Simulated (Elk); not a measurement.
# MnAu: cost and accuracy of the k mesh, part 2 of 2

Wanted: the cheapest choice of the k mesh that holds the magnetic results of MnAu.

Elk 11.2.3 (patched build); PBE; all-electron APW+lo, Dirac cores, scalar-relativistic bands.

So far, largest spin moment in the muffin-tin sphere (μB): step 2 (rung 1 (mesh 2×2×2), start ferro +) 4.26; step 3 (rung 1 (mesh 1×2×2), start antiferro q=(1/2,1/2,1/2) +-) 4.00; step 4 (rung 2 (mesh 4×4×4), start ferro +) 3.99; step 5 (rung 2 (mesh 2×4×4), start antiferro q=(1/2,1/2,1/2) +-) 3.94; step 6 (rung 3 (mesh 6×6×6), start ferro +) 3.88.

### Step 7. Rung 3 (mesh 3×6×6), start antiferro q=(1/2,1/2,1/2) +-

The input, elk.in:

```
tasks
  0

xctype
  20

rgkmax
  7.0

nempty
  12

swidth
  0.005

reducebf
  0.5

epsengy
  1e-05

maxscl
  100

lmaxi
  3

spinpol
  .true.

sppath
  './'

avec
  12.12356845272 0.00000000000 0.00000000000
  6.06178422636 6.06178422636 0.00000000000
  6.06178422636 0.00000000000 6.06178422636

atoms
  2
  'Mn.in'
  2
  0.7500000000 0.5000000000 0.5000000000   0.000000 0.000000 -0.105000
  0.2500000000 0.5000000000 0.5000000000   0.000000 0.000000 0.105000
  'Au.in'
  2
  0.0000000000 0.0000000000 0.0000000000   0.000000 0.000000 0.000000
  0.5000000000 0.0000000000 0.0000000000   0.000000 0.000000 0.000000

ngridk
  3 6 6
```

On the command line:

```
$ OMP_NUM_THREADS=4 elk
```

Numbers of over 12 decimals in the logs are rounded to 6 here.

The program printed:

```text
┌─────────────────────────┐
│ Elk code version 11.2.3 │
└─────────────────────────┘

All units are atomic (Hartree, Bohr, etc.)

┌─────────────────────────────────────────────────┐
│ Ground-state run starting from atomic densities │
└─────────────────────────────────────────────────┘

Lattice vectors :
   12.12356845       0.000000000       0.000000000
   6.061784226       6.061784226       0.000000000
   6.061784226       0.000000000       6.061784226

Species : 1 (Mn)
 muffin-tin radius :    2.399842676
[...]
total calculated charge     :    207.9982014
 total charge                :    208.0000000
 error                       :   0.1798567749E-02

Moments :
 interstitial                :   0.9767737579E-16
 muffin-tins
  species : 1 (Mn)
   atom 1                    :    3.888041936
   atom 2                    :   -3.888041936
  species : 2 (Au)
   atom 1                    :  -0.5962617005E-22
   atom 2                    :  -0.5962617005E-22
 total in muffin-tins        :  -0.1192523401E-21
 total moment                :   0.9767725654E-16

┌──────────────────────────────┐
│ Self-consistent loop stopped │
└──────────────────────────────┘

Wrote STATE.OUT

[key lines of the parts left out:]
total energy                :     -40413.131359312
```

The job ended after 98 s (4 threads of Arm Neoverse V1, shared host; peak memory 0.66 GiB).

Read from the output:

* magnetization: 0 μB
* final state: antiferromagnetic
* largest moment: 3.888 μB

This start lies -107.9 meV a seeded atom from the first, a change of -15.4 meV since rung 2; its largest moment is 3.89 μB.

### Step 8. Rung 4 (mesh 8×8×8), start ferro +

The input, elk.in:

```
tasks
  0

xctype
  20

rgkmax
  7.0

nempty
  12

swidth
  0.005

reducebf
  0.5

epsengy
  1e-05

maxscl
  100

lmaxi
  3

spinpol
  .true.

sppath
  './'

avec
  6.06178422636 0.00000000000 0.00000000000
  0.00000000000 6.06178422636 0.00000000000
  0.00000000000 0.00000000000 6.06178422636

atoms
  2
  'Mn.in'
  1
  0.5000000000 0.5000000000 0.5000000000   0.000000 0.000000 -0.105000
  'Au.in'
  1
  0.0000000000 0.0000000000 0.0000000000   0.000000 0.000000 0.000000

ngridk
  8 8 8
```

On the command line:

```
$ OMP_NUM_THREADS=4 elk
```

The program printed:

```text
┌─────────────────────────┐
│ Elk code version 11.2.3 │
└─────────────────────────┘

All units are atomic (Hartree, Bohr, etc.)

┌─────────────────────────────────────────────────┐
│ Ground-state run starting from atomic densities │
└─────────────────────────────────────────────────┘

Lattice vectors :
   6.061784226       0.000000000       0.000000000
   0.000000000       6.061784226       0.000000000
   0.000000000       0.000000000       6.061784226

Species : 1 (Mn)
 muffin-tin radius :    2.399842676
[...]
total in muffin-tins        :    102.0536495
 total calculated charge     :    103.9996152
 total charge                :    104.0000000
 error                       :   0.3847838813E-03

Moments :
 interstitial                :   0.1238145069
 muffin-tins
  species : 1 (Mn)
   atom 1                    :    3.892302414
  species : 2 (Au)
   atom 1                    :   0.6300693969E-01
 total in muffin-tins        :    3.955309353
 total moment                :    4.079123860

┌──────────────────────────────┐
│ Self-consistent loop stopped │
└──────────────────────────────┘

Wrote STATE.OUT

[key lines of the parts left out:]
total energy                :     -20206.562016306
```

It took 68 s on 4 threads; peak memory 0.45 GiB.

Numbers from this step:

| Property | Result |
| --- | --- |
| magnetization | 4.079 μB |
| final state | ferromagnetic |
| largest moment | 3.892 μB |

The largest moment moves by +0.01 μB from rung 3, at 1.7 times its CPU time.

### Step 9. Rung 4 (mesh 4×8×8), start antiferro q=(1/2,1/2,1/2) +-

The input, elk.in:

```
tasks
  0

xctype
  20

rgkmax
  7.0

nempty
  12

swidth
  0.005

reducebf
  0.5

epsengy
  1e-05

maxscl
  100

lmaxi
  3

spinpol
  .true.

sppath
  './'

avec
  12.12356845272 0.00000000000 0.00000000000
  6.06178422636 6.06178422636 0.00000000000
  6.06178422636 0.00000000000 6.06178422636

atoms
  2
  'Mn.in'
  2
  0.7500000000 0.5000000000 0.5000000000   0.000000 0.000000 -0.105000
  0.2500000000 0.5000000000 0.5000000000   0.000000 0.000000 0.105000
  'Au.in'
  2
  0.0000000000 0.0000000000 0.0000000000   0.000000 0.000000 0.000000
  0.5000000000 0.0000000000 0.0000000000   0.000000 0.000000 0.000000

ngridk
  4 8 8
```

On the command line:

```
$ OMP_NUM_THREADS=4 elk
```

The program printed:

```text
┌─────────────────────────┐
│ Elk code version 11.2.3 │
└─────────────────────────┘

All units are atomic (Hartree, Bohr, etc.)

┌─────────────────────────────────────────────────┐
│ Ground-state run starting from atomic densities │
└─────────────────────────────────────────────────┘

Lattice vectors :
   12.12356845       0.000000000       0.000000000
   6.061784226       6.061784226       0.000000000
   6.061784226       0.000000000       6.061784226

Species : 1 (Mn)
 muffin-tin radius :    2.399842676
[...]
total calculated charge     :    207.9981393
 total charge                :    208.0000000
 error                       :   0.1860651403E-02

Moments :
 interstitial                :   0.9741803489E-16
 muffin-tins
  species : 1 (Mn)
   atom 1                    :    3.908176994
   atom 2                    :   -3.908176994
  species : 2 (Au)
   atom 1                    :   0.5913426646E-21
   atom 2                    :   0.5913426646E-21
 total in muffin-tins        :   0.1182685329E-20
 total moment                :   0.9741921758E-16

┌──────────────────────────────┐
│ Self-consistent loop stopped │
└──────────────────────────────┘

Wrote STATE.OUT

[key lines of the parts left out:]
total energy                :     -40413.131473641
```

Elapsed: 2.9 min, on 4 threads; peak memory 0.67 GiB; 11 min of CPU time.

Numbers from this step:

```yaml
magnetization: 0 μB
final_state: antiferromagnetic
largest_moment: 3.908 μB
```

This start lies -101.2 meV a seeded atom from the first, a change of +6.6 meV since rung 3; its largest moment is 3.91 μB.

### Step 10. Rung 5 (mesh 10×10×10), start ferro +

The input, elk.in:

```
tasks
  0

xctype
  20

rgkmax
  7.0

nempty
  12

swidth
  0.005

reducebf
  0.5

epsengy
  1e-05

maxscl
  100

lmaxi
  3

spinpol
  .true.

sppath
  './'

avec
  6.06178422636 0.00000000000 0.00000000000
  0.00000000000 6.06178422636 0.00000000000
  0.00000000000 0.00000000000 6.06178422636

atoms
  2
  'Mn.in'
  1
  0.5000000000 0.5000000000 0.5000000000   0.000000 0.000000 -0.105000
  'Au.in'
  1
  0.0000000000 0.0000000000 0.0000000000   0.000000 0.000000 0.000000

ngridk
  10 10 10
```

On the command line:

```
$ OMP_NUM_THREADS=4 elk
```

The program printed:

```text
┌─────────────────────────┐
│ Elk code version 11.2.3 │
└─────────────────────────┘

All units are atomic (Hartree, Bohr, etc.)

┌─────────────────────────────────────────────────┐
│ Ground-state run starting from atomic densities │
└─────────────────────────────────────────────────┘

Lattice vectors :
   6.061784226       0.000000000       0.000000000
   0.000000000       6.061784226       0.000000000
   0.000000000       0.000000000       6.061784226

Species : 1 (Mn)
 muffin-tin radius :    2.399842676
[...]
total in muffin-tins        :    102.0520725
 total calculated charge     :    103.9996111
 total charge                :    104.0000000
 error                       :   0.3889377826E-03

Moments :
 interstitial                :   0.1298422295
 muffin-tins
  species : 1 (Mn)
   atom 1                    :    3.914261142
  species : 2 (Au)
   atom 1                    :   0.7766110537E-01
 total in muffin-tins        :    3.991922248
 total moment                :    4.121764477

┌──────────────────────────────┐
│ Self-consistent loop stopped │
└──────────────────────────────┘

Wrote STATE.OUT

[key lines of the parts left out:]
total energy                :     -20206.561955213
```

The job ended after 1.7 min (4 threads; peak memory 0.46 GiB; 6.5 min of CPU time).

Numbers from this step:

| Quantity | Value |
| --- | --- |
| magnetization | 4.122 μB |
| final state | ferromagnetic |
| largest moment | 3.914 μB |

The largest moment moves by +0.02 μB from rung 4, at 1.5 times its CPU time.

### Step 11. Rung 5 (mesh 5×10×10), start antiferro q=(1/2,1/2,1/2) +-

The input, elk.in:

```
tasks
  0

xctype
  20

rgkmax
  7.0

nempty
  12

swidth
  0.005

reducebf
  0.5

epsengy
  1e-05

maxscl
  100

lmaxi
  3

spinpol
  .true.

sppath
  './'

avec
  12.12356845272 0.00000000000 0.00000000000
  6.06178422636 6.06178422636 0.00000000000
  6.06178422636 0.00000000000 6.06178422636

atoms
  2
  'Mn.in'
  2
  0.7500000000 0.5000000000 0.5000000000   0.000000 0.000000 -0.105000
  0.2500000000 0.5000000000 0.5000000000   0.000000 0.000000 0.105000
  'Au.in'
  2
  0.0000000000 0.0000000000 0.0000000000   0.000000 0.000000 0.000000
  0.5000000000 0.0000000000 0.0000000000   0.000000 0.000000 0.000000

ngridk
  5 10 10
```

On the command line:

```
$ OMP_NUM_THREADS=4 elk
```

The program printed:

```text
┌─────────────────────────┐
│ Elk code version 11.2.3 │
└─────────────────────────┘

All units are atomic (Hartree, Bohr, etc.)

┌─────────────────────────────────────────────────┐
│ Ground-state run starting from atomic densities │
└─────────────────────────────────────────────────┘

Lattice vectors :
   12.12356845       0.000000000       0.000000000
   6.061784226       6.061784226       0.000000000
   6.061784226       0.000000000       6.061784226

Species : 1 (Mn)
 muffin-tin radius :    2.399842676
[...]
total calculated charge     :    207.9981580
 total charge                :    208.0000000
 error                       :   0.1841950713E-02

Moments :
 interstitial                :   0.9384740691E-16
 muffin-tins
  species : 1 (Mn)
   atom 1                    :    3.912364185
   atom 2                    :   -3.912364185
  species : 2 (Au)
   atom 1                    :  -0.6034317766E-21
   atom 2                    :  -0.6034317766E-21
 total in muffin-tins        :  -0.1206863553E-20
 total moment                :   0.9384620005E-16

┌──────────────────────────────┐
│ Self-consistent loop stopped │
└──────────────────────────────┘

Wrote STATE.OUT

[key lines of the parts left out:]
total energy                :     -40413.131983608
```

The job ended after 4 min (4 threads; peak memory 0.68 GiB; 16 min of CPU time).

Numbers from this step:

| Property | Result |
| --- | --- |
| magnetization | 0 μB |
| final state | antiferromagnetic |
| largest moment | 3.912 μB |

This start lies -109.8 meV a seeded atom from the first, a change of -8.6 meV since rung 4; its largest moment is 3.91 μB.

### Step 12. A faulty input

A slip in the input shows what the program catches and what it lets pass.

The input, elk.in:

```
tasks
  0

xctype
  20

rgkmax
  7.0

nempty
  12

swidth
  0.005

reducebf
  0.5

epsengy
  1e-05

maxscl
  50

lmaxi
  3

spinpol
  .true.

sppath
  './'

avec
  6.06178422636 0.00000000000 0.00000000000
  0.00000000000 6.06178422636 0.00000000000
  0.00000000000 0.00000000000 6.06178422636

atoms
  2
  'Mn.in'
  1
  0.5000000000 0.5000000000 0.5000000000   0.000000 0.000000 -0.105000
  'Au.in'
  1
  0.0000000000 0.0000000000 0.0000000000   0.000000 0.000000 0.000000

ngrid
  10 10 10
```

On the command line:

```
$ OMP_NUM_THREADS=4 elk
```

The program printed:

```text
┌─────────────────────────────────┐
│ Elk code version 11.2.3 started │
└─────────────────────────────────┘

Error(readinput): invalid block name : ngrid
```

Wall time 0.01 s (4 threads); peak memory 0.05 GiB.

The input was rejected at the start.

The program's message: “Error(readinput): invalid block name : ngrid”

A key was misspelt on purpose.

The name must match the manual letter for letter.

### Step 13. The rungs together

Ladder, by row:

| rung | mesh | state from the first start | state from the second start | second less first (meV a seeded atom) | moment, first (μB) | moment, second (μB) | CPU time (s) |
| --- | --- | --- | --- | --- | --- | --- | --- |
| 1 | 2x2x2 | ferromagnetic | antiferromagnetic | -69.6 | 4.259 | 4.004 | 125.9 |
| 2 | 4x4x4 | ferromagnetic | antiferromagnetic | -92.42 | 3.989 | 3.943 | 284.6 |
| 3 | 6x6x6 | ferromagnetic | antiferromagnetic | -107.9 | 3.88 | 3.888 | 481.2 |
| 4 | 8x8x8 | ferromagnetic | antiferromagnetic | -101.2 | 3.892 | 3.908 | 903.9 |
| 5 | 10x10x10 | ferromagnetic | antiferromagnetic | -109.8 | 3.914 | 3.912 | 1322 |

### Step 14. Outcome

- range of the moment in the table, second start: 3.89 to 4.00 μB
- range of CPU time: 2.1 min to 22 min
- range of the energy difference: -110 to -69.6 meV a seeded atom

What this shows: Only the last rung can serve as the reference, and the rung before it is still 8.6 meV away, so convergence is not shown. The second start ends lower on every rung of the table; whether functional and cell give the true order is another question.

[Logs and program files are shortened in this print: banners, set-up blocks, solver, clock and traceback lines can be left out without a mark of their own.]

[Logs are printed without paths, hosts, clocks, repeated set-up lines and the standing remarks that a program may print on its own settings, such as how far it seeks lower states.]

[Hosts, paths, dates, database ids (printed as entryN), source tags and the programs' standing remarks are cut or masked in the printed files.]

[Where a cell is said to come from a database of computed structures, the database is the Materials Project.]
